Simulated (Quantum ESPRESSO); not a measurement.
**The states of the two spins in PRu**

Where do the states of the two spins of PRu lie?

Calculated with Quantum ESPRESSO 7.5; PBEsol; plane waves with GBRV 1.5 PBEsol potentials, no spin-orbit coupling.

### Step 1. Set-up

The structure is orthorhombic, space group Pnma (No. 62). The conventional cell has a = 5.533 Å, b = 3.185 Å, c = 6.131 Å, α = 90.00°, β = 90.00°, γ = 90.00°. Nearest to P lie 6 Ru at 2.33 to 2.55 Å. Ru has 6 P at 2.33 to 2.55 Å nearest. Farther neighbours are not listed.

The cell comes from Materials Project 2023-11-01, a database of computed structures, and need not be the stable phase.

### Step 2. The magnetic state

This state came out lowest in a comparison of starts that is told elsewhere.

pw.in

```
&CONTROL
  calculation = 'scf'
  prefix = 'pwscf'
  outdir = './tmp'
  pseudo_dir = './pseudo'
  disk_io = 'low'
/
&SYSTEM
  ibrav = 0
  celldm(1) = 8
  nat = 8
  ntyp = 2
  ecutwfc = 40
  ecutrho = 280
  nbnd = 62
  occupations = 'smearing'
  smearing = 'fd'
  degauss = 0.00734986
  nspin = 2
  starting_magnetization(1) = 0
  starting_magnetization(2) = 0.0938
/
&ELECTRONS
  conv_thr = 1.6d-08
  electron_maxstep = 150
  mixing_beta = 0.3
/
ATOMIC_SPECIES
P      30.9738 p_pbesol_v1.5.uspp.F.UPF
Ru    101.0700 ru_pbesol_v1.2.uspp.F.UPF
CELL_PARAMETERS alat
   1.3070732433512    0.0000000000000    0.0000000000000
   0.0000000000000    0.7523317058016    0.0000000000000
   0.0000000000000    0.0000000000000    1.4483009333578
ATOMIC_POSITIONS crystal
P       0.6897115700    0.2500000000    0.0658552800
P       0.3102884300    0.7500000000    0.9341447200
P       0.1897115700    0.2500000000    0.4341447200
P       0.8102884300    0.7500000000    0.5658552800
Ru      0.4860591900    0.2500000000    0.7071238800
Ru      0.5139408100    0.7500000000    0.2928761200
Ru      0.9860591900    0.2500000000    0.7928761200
Ru      0.0139408100    0.7500000000    0.2071238800
K_POINTS automatic
6 8 4 0 0 0
```

The run is started by

```sh
OMP_NUM_THREADS=1 mpirun -n 4 pw.x -nk 4 -in pw.in > pw.out
```

The program printed:

```text
Program PWSCF v.7.5 starts

     Message from routine setup:
     using ibrav=0 with symmetry is DISCOURAGED, use correct ibrav instead

     K-points division:     npool     =       4
     Subspace diagonalization in iterative solution of the eigenvalue problem:

     bravais-lattice index     =            0
     lattice parameter (alat)  =       8.0000  a.u.
     unit-cell volume          =     729.1856 (a.u.)^3
     number of atoms/cell      =            8
     number of atomic types    =            2
     number of electrons       =        84.00
     number of Kohn-Sham states=           62
     kinetic-energy cutoff     =      40.0000  Ry
     charge density cutoff     =     280.0000  Ry
     scf convergence threshold =      1.6E-08
     mixing beta               =       0.3000
     number of iterations used =            8  plain     mixing
     Exchange-correlation= SLA  PW   PSX  PSC
                           (   1   4  10   8   0   0   0)

     celldm(1)=   8.000000  celldm(2)=   0.000000  celldm(3)=   0.000000
     celldm(4)=   0.000000  celldm(5)=   0.000000  celldm(6)=   0.000000

     crystal axes: (cart. coord. in units of alat)
               a(1) = (   1.307073   0.000000   0.000000 )
               a(2) = (   0.000000   0.752332   0.000000 )
               a(3) = (   0.000000   0.000000   1.448301 )

     reciprocal axes: (cart. coord. in units 2 pi/alat)
               b(1) = (  0.765068  0.000000  0.000000 )
               b(2) = (  0.000000  1.329201  0.000000 )
               b(3) = (  0.000000  0.000000  0.690464 )

     PseudoPot. # 1 for P  read from file:
     p_pbesol_v1.5.uspp.F.UPF
     Pseudo is Ultrasoft + core correction, Zval =  5.0

     PseudoPot. # 2 for Ru read from file:
     ru_pbesol_v1.2.uspp.F.UPF
     Pseudo is Ultrasoft + core correction, Zval = 16.0

     atomic species   valence    mass     pseudopotential
     P                 5.00    30.97380     P ( 1.00)
     Ru               16.00   101.07000     Ru( 1.00)

     Starting magnetic structure
     atomic species   magnetization
     P               0.000
     Ru              0.094

      8 Sym. Ops., with inversion, found ( 6 have fractional translation)

   Cartesian axes

     site n.     atom                  positions (alat units)
         1        P      tau(   1) = (   0.9015035   0.1880829   0.0953783  )
         2        P      tau(   2) = (   0.4055697   0.5642488   1.3529227  )
         3        P      tau(   3) = (   0.2479669   0.1880829   0.6287722  )
         4        P      tau(   4) = (   1.0591063   0.5642488   0.8195287  )
         5        Ru     tau(   5) = (   0.6353150   0.1880829   1.0241282  )
         6        Ru     tau(   6) = (   0.6717583   0.5642488   0.4241728  )
         7        Ru     tau(   7) = (   1.2888516   0.1880829   1.1483232  )
         8        Ru     tau(   8) = (   0.0182217   0.5642488   0.2999777  )

     number of k points=    60  Fermi-Dirac smearing, width (Ry)=  0.0073
                       cart. coord. in units 2pi/alat
        k(    1) = (   0.0000000   0.0000000   0.0000000), wk =   0.0052083
        k(    2) = (   0.0000000   0.0000000   0.1726161), wk =   0.0104167
        k(    3) = (   0.0000000   0.0000000  -0.3452321), wk =   0.0052083
        k(    4) = (   0.0000000   0.1661501   0.0000000), wk =   0.0104167
        k(    5) = (   0.0000000   0.1661501   0.1726161), wk =   0.0208333
        [... 55 further k-points ...]

     Dense  grid:    57675 G-vectors     FFT dimensions: (  60,  36,  64)

     Smooth grid:    24917 G-vectors     FFT dimensions: (  48,  30,  48)

     Generating pointlists ...
     new r_m :   0.2268 (alat units)  1.8147 (a.u.) for type    1
     new r_m :   0.2268 (alat units)  1.8147 (a.u.) for type    2

     Initial potential from superposition of free atoms

     starting charge      79.9993, renormalised to      84.0000

     negative rho (up, down):  1.613E-01 1.335E-01
     Starting wfcs are   68 randomized atomic wfcs

     Self-consistent Calculation

     iteration #  1     ecut=    40.00 Ry     beta= 0.30
     Davidson diagonalization with overlap
     ethr =  1.00E-02,  avg # of iterations =  5.2

     negative rho (up, down):  1.566E-01 1.380E-01

     total energy              =    -837.73321244 Ry
     estimated scf accuracy    <       6.91685889 Ry

     total magnetization       =     1.73 Bohr mag/cell
     absolute magnetization    =     2.07 Bohr mag/cell

     iteration #  2     ecut=    40.00 Ry     beta= 0.30
     Davidson diagonalization with overlap
     ethr =  8.23E-03,  avg # of iterations =  2.0

     negative rho (up, down):  1.534E-01 1.398E-01

     total energy              =    -839.18593412 Ry
     estimated scf accuracy    <       0.81182135 Ry

     total magnetization       =     1.11 Bohr mag/cell
     absolute magnetization    =     1.65 Bohr mag/cell

     [... further iterations left out ...]

     iteration # 13     ecut=    40.00 Ry     beta= 0.30
     Davidson diagonalization with overlap
     ethr =  1.80E-10,  avg # of iterations =  6.7

     negative rho (up, down):  1.460E-01 1.459E-01

     total energy              =    -839.28170304 Ry
     estimated scf accuracy    <       0.00000003 Ry

     total magnetization       =    -0.00 Bohr mag/cell
     absolute magnetization    =     0.00 Bohr mag/cell

     iteration # 14     ecut=    40.00 Ry     beta= 0.30
     Davidson diagonalization with overlap
     ethr =  3.09E-11,  avg # of iterations =  3.4

     negative rho (up, down):  1.460E-01 1.460E-01

     Magnetic moment per site  (integrated on atomic sphere of radius R)
     atom   1 (R=0.227)  charge=  2.8014  magn=  0.0000
     atom   2 (R=0.227)  charge=  2.8014  magn=  0.0000
     atom   3 (R=0.227)  charge=  2.8014  magn=  0.0000
     atom   4 (R=0.227)  charge=  2.8014  magn=  0.0000
     atom   5 (R=0.227)  charge= 12.9557  magn= -0.0002
     atom   6 (R=0.227)  charge= 12.9557  magn= -0.0002
     atom   7 (R=0.227)  charge= 12.9557  magn= -0.0002
     atom   8 (R=0.227)  charge= 12.9557  magn= -0.0002

     End of self-consistent calculation

     Number of k-points >= 100: set verbosity='high' to print the bands.

     the Fermi energy is    17.9387 ev

!    total energy              =    -839.28170307 Ry
     estimated scf accuracy    <          3.4E-09 Ry
     smearing contrib. (-TS)   =      -0.01033199 Ry
     internal energy E=F+TS    =    -839.27137108 Ry

     The total energy is F=E-TS. E is the sum of the following terms:
     one-electron contribution =    -239.77926207 Ry
     hartree contribution      =     171.27419347 Ry
     xc contribution           =    -127.49733374 Ry
     ewald contribution        =    -643.26896874 Ry

     total magnetization       =    -0.00 Bohr mag/cell
     absolute magnetization    =     0.00 Bohr mag/cell

     convergence has been achieved in  14 iterations

=------------------------------------------------------------------------------=
   JOB DONE.
=------------------------------------------------------------------------------=
```

Elapsed: 3.4 min, on 4 MPI ranks of Arm Neoverse V1, shared host; peak memory 0.76 GiB; 14 min of CPU time.

Spin moment in the atom's sphere by atom:

| atom | spin moment in the atom's sphere (μB) |
| --- | --- |
| P1 | 0.0000 |
| P2 | 0.0000 |
| P3 | 0.0000 |
| P4 | 0.0000 |
| Ru5 | -0.0002 |
| Ru6 | -0.0002 |
| Ru7 | -0.0002 |
| Ru8 | -0.0002 |

This step gave:

* smearing term TS: 0.1406 eV
* magnetization: 0 μB
* absolute magnetization: 0 μB
* final state: non-magnetic

### Step 3. Projected density of states

projwfc.in

```
&PROJWFC
  prefix = 'pwscf'
  outdir = './tmp'
  filpdos = 'pdos'
  ngauss = 0
  degauss = 0.01
  DeltaE = 0.05
  Emin = 8.94
  Emax = 22.94
/
```

The run is started by

```sh
OMP_NUM_THREADS=1 mpirun -n 4 projwfc.x -nk 4 -in projwfc.in > projwfc.out
```

The program printed:

```text
[banner, memory and clock lines left out]
Program PROJWFC v.7.5 starts

     [... lines left out ...]
     IMPORTANT: XC functional enforced from input :
     Exchange-correlation= PBESOL
                           (   1   4  10   8   0   0   0)
     Any further DFT definition will be discarded
     Please, verify this is what you really want

     G-vector sticks info

     negative rho (up, down):  1.460E-01 1.460E-01

     Gaussian broadening (read from input): ngauss,degauss=   0    0.010000

     Calling projwave ....

  Problem Sizes
  natomwfc =           68
  nbnd     =           62
  nkstot   =          120
  npwx     =         3148
  nkb      =          144

     Atomic states used for projection
     (read from pseudopotential files):

     state #   1: atom   1 (P  ), wfc  1 (l=0 m= 1)
     state #   2: atom   1 (P  ), wfc  2 (l=1 m= 1)
     state #   3: atom   1 (P  ), wfc  2 (l=1 m= 2)
     state #   4: atom   1 (P  ), wfc  2 (l=1 m= 3)
     state #   5: atom   2 (P  ), wfc  1 (l=0 m= 1)
     state #   6: atom   2 (P  ), wfc  2 (l=1 m= 1)
     state #   7: atom   2 (P  ), wfc  2 (l=1 m= 2)
     state #   8: atom   2 (P  ), wfc  2 (l=1 m= 3)
     state #   9: atom   3 (P  ), wfc  1 (l=0 m= 1)
     state #  10: atom   3 (P  ), wfc  2 (l=1 m= 1)
     state #  11: atom   3 (P  ), wfc  2 (l=1 m= 2)
     state #  12: atom   3 (P  ), wfc  2 (l=1 m= 3)
     state #  13: atom   4 (P  ), wfc  1 (l=0 m= 1)
     state #  14: atom   4 (P  ), wfc  2 (l=1 m= 1)
     state #  15: atom   4 (P  ), wfc  2 (l=1 m= 2)
     state #  16: atom   4 (P  ), wfc  2 (l=1 m= 3)
     state #  17: atom   5 (Ru ), wfc  1 (l=0 m= 1)
     state #  18: atom   5 (Ru ), wfc  2 (l=1 m= 1)
     state #  19: atom   5 (Ru ), wfc  2 (l=1 m= 2)
     state #  20: atom   5 (Ru ), wfc  2 (l=1 m= 3)
     state #  21: atom   5 (Ru ), wfc  3 (l=2 m= 1)
     state #  22: atom   5 (Ru ), wfc  3 (l=2 m= 2)
     state #  23: atom   5 (Ru ), wfc  3 (l=2 m= 3)
     state #  24: atom   5 (Ru ), wfc  3 (l=2 m= 4)
     state #  25: atom   5 (Ru ), wfc  3 (l=2 m= 5)
     state #  26: atom   5 (Ru ), wfc  4 (l=0 m= 1)
     state #  27: atom   5 (Ru ), wfc  5 (l=1 m= 1)
     state #  28: atom   5 (Ru ), wfc  5 (l=1 m= 2)
     state #  29: atom   5 (Ru ), wfc  5 (l=1 m= 3)
     state #  30: atom   6 (Ru ), wfc  1 (l=0 m= 1)
     state #  31: atom   6 (Ru ), wfc  2 (l=1 m= 1)
     state #  32: atom   6 (Ru ), wfc  2 (l=1 m= 2)
     state #  33: atom   6 (Ru ), wfc  2 (l=1 m= 3)
     state #  34: atom   6 (Ru ), wfc  3 (l=2 m= 1)
     state #  35: atom   6 (Ru ), wfc  3 (l=2 m= 2)
     state #  36: atom   6 (Ru ), wfc  3 (l=2 m= 3)
     state #  37: atom   6 (Ru ), wfc  3 (l=2 m= 4)
     state #  38: atom   6 (Ru ), wfc  3 (l=2 m= 5)
     state #  39: atom   6 (Ru ), wfc  4 (l=0 m= 1)
     state #  40: atom   6 (Ru ), wfc  5 (l=1 m= 1)
[...]
state #  53: atom   7 (Ru ), wfc  5 (l=1 m= 1)
     state #  54: atom   7 (Ru ), wfc  5 (l=1 m= 2)
     state #  55: atom   7 (Ru ), wfc  5 (l=1 m= 3)
     state #  56: atom   8 (Ru ), wfc  1 (l=0 m= 1)
     state #  57: atom   8 (Ru ), wfc  2 (l=1 m= 1)
     state #  58: atom   8 (Ru ), wfc  2 (l=1 m= 2)
     state #  59: atom   8 (Ru ), wfc  2 (l=1 m= 3)
     state #  60: atom   8 (Ru ), wfc  3 (l=2 m= 1)
     state #  61: atom   8 (Ru ), wfc  3 (l=2 m= 2)
     state #  62: atom   8 (Ru ), wfc  3 (l=2 m= 3)
     state #  63: atom   8 (Ru ), wfc  3 (l=2 m= 4)
     state #  64: atom   8 (Ru ), wfc  3 (l=2 m= 5)
     state #  65: atom   8 (Ru ), wfc  4 (l=0 m= 1)
     state #  66: atom   8 (Ru ), wfc  5 (l=1 m= 1)
     state #  67: atom   8 (Ru ), wfc  5 (l=1 m= 2)
     state #  68: atom   8 (Ru ), wfc  5 (l=1 m= 3)

 [... projections of the bands left out ...]

Lowdin Charges:

     Atom #   1: total charge =   4.0150, s =  1.1311, p =  2.8840, d =  0.0000,
                 spin up      =   2.0076, s =  0.5656,
                 spin up      =   2.0076, p =  1.4420, pz=  0.4969, px=  0.4725, py=  0.4727,
                 spin up      =   2.0076, d =  0.0000, dz2=  0.0000, dxz=  0.0000, dyz=  0.0000, dx2-y2=  0.0000, dxy=  0.0000,
                 spin down    =   2.0075, s =  0.5655,
                 spin down    =   2.0075, p =  1.4419, pz=  0.4969, px=  0.4724, py=  0.4727,
                 spin down    =   2.0075, d =  0.0000, dz2=  0.0000, dxz=  0.0000, dyz=  0.0000, dx2-y2=  0.0000, dxy=  0.0000,
                 polarization =   0.0001, s =  0.0000, p =  0.0001, d =  0.0000,
     Atom #   2: total charge =   4.0150, s =  1.1311, p =  2.8840, d =  0.0000,
                 spin up      =   2.0076, s =  0.5656,
                 spin up      =   2.0076, p =  1.4420, pz=  0.4969, px=  0.4725, py=  0.4727,
                 spin up      =   2.0076, d =  0.0000, dz2=  0.0000, dxz=  0.0000, dyz=  0.0000, dx2-y2=  0.0000, dxy=  0.0000,
                 spin down    =   2.0075, s =  0.5655,
                 spin down    =   2.0075, p =  1.4419, pz=  0.4969, px=  0.4724, py=  0.4727,
                 spin down    =   2.0075, d =  0.0000, dz2=  0.0000, dxz=  0.0000, dyz=  0.0000, dx2-y2=  0.0000, dxy=  0.0000,
                 polarization =   0.0001, s =  0.0000, p =  0.0001, d =  0.0000,
     Atom #   3: total charge =   4.0150, s =  1.1311, p =  2.8840, d =  0.0000,
                 spin up      =   2.0076, s =  0.5656,
                 spin up      =   2.0076, p =  1.4420, pz=  0.4969, px=  0.4725, py=  0.4727,
                 spin up      =   2.0076, d =  0.0000, dz2=  0.0000, dxz=  0.0000, dyz=  0.0000, dx2-y2=  0.0000, dxy=  0.0000,
                 spin down    =   2.0075, s =  0.5655,
                 spin down    =   2.0075, p =  1.4419, pz=  0.4969, px=  0.4724, py=  0.4727,
                 spin down    =   2.0075, d =  0.0000, dz2=  0.0000, dxz=  0.0000, dyz=  0.0000, dx2-y2=  0.0000, dxy=  0.0000,
                 polarization =   0.0001, s =  0.0000, p =  0.0001, d =  0.0000,
     Atom #   4: total charge =   4.0150, s =  1.1311, p =  2.8840, d =  0.0000,
                 spin up      =   2.0076, s =  0.5656,
                 spin up      =   2.0076, p =  1.4420, pz=  0.4969, px=  0.4725, py=  0.4727,
                 spin up      =   2.0076, d =  0.0000, dz2=  0.0000, dxz=  0.0000, dyz=  0.0000, dx2-y2=  0.0000, dxy=  0.0000,
                 spin down    =   2.0075, s =  0.5655,
                 spin down    =   2.0075, p =  1.4419, pz=  0.4969, px=  0.4724, py=  0.4727,
                 spin down    =   2.0075, d =  0.0000, dz2=  0.0000, dxz=  0.0000, dyz=  0.0000, dx2-y2=  0.0000, dxy=  0.0000,
                 polarization =   0.0001, s =  0.0000, p =  0.0001, d =  0.0000,
     Atom #   5: total charge =  16.8390, s =  2.3877, p =  7.3367, d =  7.1146,
                 spin up      =   8.4194, s =  1.1939,
                 spin up      =   8.4194, p =  3.6683, pz=  1.2383, px=  1.2276, py=  1.2025,
                 spin up      =   8.4194, d =  3.5572, dz2=  0.7218, dxz=  0.7291, dyz=  0.6984, dx2-y2=  0.6346, dxy=  0.7732,
                 spin down    =   8.4196, s =  1.1939,
                 spin down    =   8.4196, p =  3.6683, pz=  1.2383, px=  1.2276, py=  1.2025,
                 spin down    =   8.4196, d =  3.5574, dz2=  0.7219, dxz=  0.7291, dyz=  0.6985, dx2-y2=  0.6347, dxy=  0.7732,
                 polarization =  -0.0003, s = -0.0000, p = -0.0000, d = -0.0003,
     Atom #   6: total charge =  16.8390, s =  2.3877, p =  7.3367, d =  7.1146,
                 spin up      =   8.4194, s =  1.1939,
                 spin up      =   8.4194, p =  3.6683, pz=  1.2383, px=  1.2276, py=  1.2025,
                 spin up      =   8.4194, d =  3.5572, dz2=  0.7218, dxz=  0.7291, dyz=  0.6984, dx2-y2=  0.6346, dxy=  0.7732,
                 spin down    =   8.4196, s =  1.1939,
                 spin down    =   8.4196, p =  3.6683, pz=  1.2383, px=  1.2276, py=  1.2025,
                 spin down    =   8.4196, d =  3.5574, dz2=  0.7219, dxz=  0.7291, dyz=  0.6985, dx2-y2=  0.6347, dxy=  0.7732,
                 polarization =  -0.0003, s = -0.0000, p = -0.0000, d = -0.0003,
     Atom #   7: total charge =  16.8390, s =  2.3877, p =  7.3367, d =  7.1146,
                 spin up      =   8.4194, s =  1.1939,
                 spin up      =   8.4194, p =  3.6683, pz=  1.2383, px=  1.2276, py=  1.2025,
                 spin up      =   8.4194, d =  3.5572, dz2=  0.7218, dxz=  0.7291, dyz=  0.6984, dx2-y2=  0.6346, dxy=  0.7732,
                 spin down    =   8.4196, s =  1.1939,
                 spin down    =   8.4196, p =  3.6683, pz=  1.2383, px=  1.2276, py=  1.2025,
                 spin down    =   8.4196, d =  3.5574, dz2=  0.7219, dxz=  0.7291, dyz=  0.6985, dx2-y2=  0.6347, dxy=  0.7732,
                 polarization =  -0.0003, s = -0.0000, p = -0.0000, d = -0.0003,
     Atom #   8: total charge =  16.8390, s =  2.3877, p =  7.3367, d =  7.1146,
                 spin up      =   8.4194, s =  1.1939,
                 spin up      =   8.4194, p =  3.6683, pz=  1.2383, px=  1.2276, py=  1.2025,
                 spin up      =   8.4194, d =  3.5572, dz2=  0.7218, dxz=  0.7291, dyz=  0.6984, dx2-y2=  0.6346, dxy=  0.7732,
                 spin down    =   8.4196, s =  1.1939,
                 spin down    =   8.4196, p =  3.6683, pz=  1.2383, px=  1.2276, py=  1.2025,
                 spin down    =   8.4196, d =  3.5574, dz2=  0.7219, dxz=  0.7291, dyz=  0.6985, dx2-y2=  0.6347, dxy=  0.7732,
                 polarization =  -0.0003, s = -0.0000, p = -0.0000, d = -0.0003,
     Spilling Parameter:   0.0070
```

Elapsed: 5.2 s, on 4 MPI ranks; peak memory 0.37 GiB; 23 s of CPU time.

The density of states has structure finer than the step of the table below, so its rows give means over 0.5 eV, whole bins alone (the curve runs from -9.00 to 5.05 eV). Peaks (eV: height): up -4.10: 4.07, -3.05: 4.02, -2.60: 4, -1.20: 4.87; down -4.10: 4.07, -3.05: 4.02, -2.60: 4, -1.20: 4.87; P1 p up -6.70: 0.387, -5.45: 0.349, 2.55: 0.269, 3.30: 0.323; P1 p down -6.70: 0.387, -5.45: 0.349, 2.55: 0.269, 3.30: 0.323; Ru5 d up -4.10: 0.617, -2.60: 0.799, -1.20: 1.06, 0.05: 0.6.

Gaussian broadening of 0.136 eV on the SCF mesh. Density of states against energy, zero at the Fermi level; means over each step; values in states/eV/cell:

| energy (eV) | up | down | P1 p up | P1 p down | Ru5 d up | Ru5 d down |
| --- | --- | --- | --- | --- | --- | --- |
| -8.5 | 9.7e-6 | 9.7e-6 | 0 | 0 | 0 | 0 |
| -8.0 | 0.124 | 0.124 | 0.0170 | 0.0170 | 0.00836 | 0.00836 |
| -7.5 | 1.12 | 1.12 | 0.150 | 0.150 | 0.0736 | 0.0736 |
| -7.0 | 2.40 | 2.40 | 0.308 | 0.308 | 0.167 | 0.167 |
| -6.5 | 2.35 | 2.35 | 0.286 | 0.286 | 0.190 | 0.190 |
| -6.0 | 1.74 | 1.74 | 0.195 | 0.195 | 0.167 | 0.167 |
| -5.5 | 3.03 | 3.03 | 0.303 | 0.303 | 0.366 | 0.366 |
| -5.0 | 3.60 | 3.60 | 0.322 | 0.322 | 0.472 | 0.472 |
| -4.5 | 3.61 | 3.61 | 0.270 | 0.270 | 0.510 | 0.510 |
| -4.0 | 3.76 | 3.76 | 0.242 | 0.242 | 0.556 | 0.556 |
| -3.5 | 3.12 | 3.12 | 0.195 | 0.195 | 0.459 | 0.459 |
| -3.0 | 3.46 | 3.46 | 0.139 | 0.139 | 0.613 | 0.613 |
| -2.5 | 3.38 | 3.38 | 0.0818 | 0.0818 | 0.679 | 0.679 |
| -2.0 | 2.18 | 2.18 | 0.0384 | 0.0384 | 0.461 | 0.461 |
| -1.5 | 3.47 | 3.47 | 0.0430 | 0.0430 | 0.753 | 0.753 |
| -1.0 | 3.27 | 3.27 | 0.0439 | 0.0439 | 0.708 | 0.708 |
| -0.5 | 2.41 | 2.41 | 0.0502 | 0.0502 | 0.510 | 0.510 |
| 0.0 | 2.06 | 2.06 | 0.0438 | 0.0438 | 0.435 | 0.435 |
| 0.5 | 1.13 | 1.13 | 0.0575 | 0.0575 | 0.189 | 0.189 |
| 1.0 | 1.57 | 1.57 | 0.0892 | 0.0892 | 0.248 | 0.248 |
| 1.5 | 2.60 | 2.60 | 0.155 | 0.155 | 0.385 | 0.385 |
| 2.0 | 2.30 | 2.30 | 0.187 | 0.187 | 0.280 | 0.280 |
| 2.5 | 2.73 | 2.73 | 0.250 | 0.250 | 0.296 | 0.296 |
| 3.0 | 1.56 | 1.56 | 0.159 | 0.159 | 0.157 | 0.157 |
| 3.5 | 2.48 | 2.48 | 0.259 | 0.259 | 0.229 | 0.229 |
| 4.0 | 2.17 | 2.17 | 0.236 | 0.236 | 0.187 | 0.187 |
| 4.5 | 1.90 | 1.90 | 0.219 | 0.219 | 0.153 | 0.153 |

### Step 4. What came out

```
state                      : non-magnetic
largest moment in a sphere : 2.2e-4 μB
```

In words: Distinct peaks of the density of states (up) stand at -6.70, -4.10, -3.05, -2.60 and -1.20 eV; the one at -1.20 eV is strongest. These are Kohn–Sham states without spin–orbit coupling, on the mesh of the self-consistent run. Energies are free energies at an electronic temperature of 1160 K, which lowers moments and differences where the moments are itinerant.

[Logs and program files are shortened in this print: banners, set-up blocks, solver, clock and traceback lines can be left out without a mark of their own.]

[Logs are printed without paths, hosts, clocks, repeated set-up lines and the standing remarks that a program may print on its own settings, such as how far it seeks lower states.]

[Hosts, paths, dates, database ids (printed as entryN), source tags and the programs' standing remarks are cut or masked in the printed files.]

[Where a cell is said to come from a database of computed structures, the database is the Materials Project.]
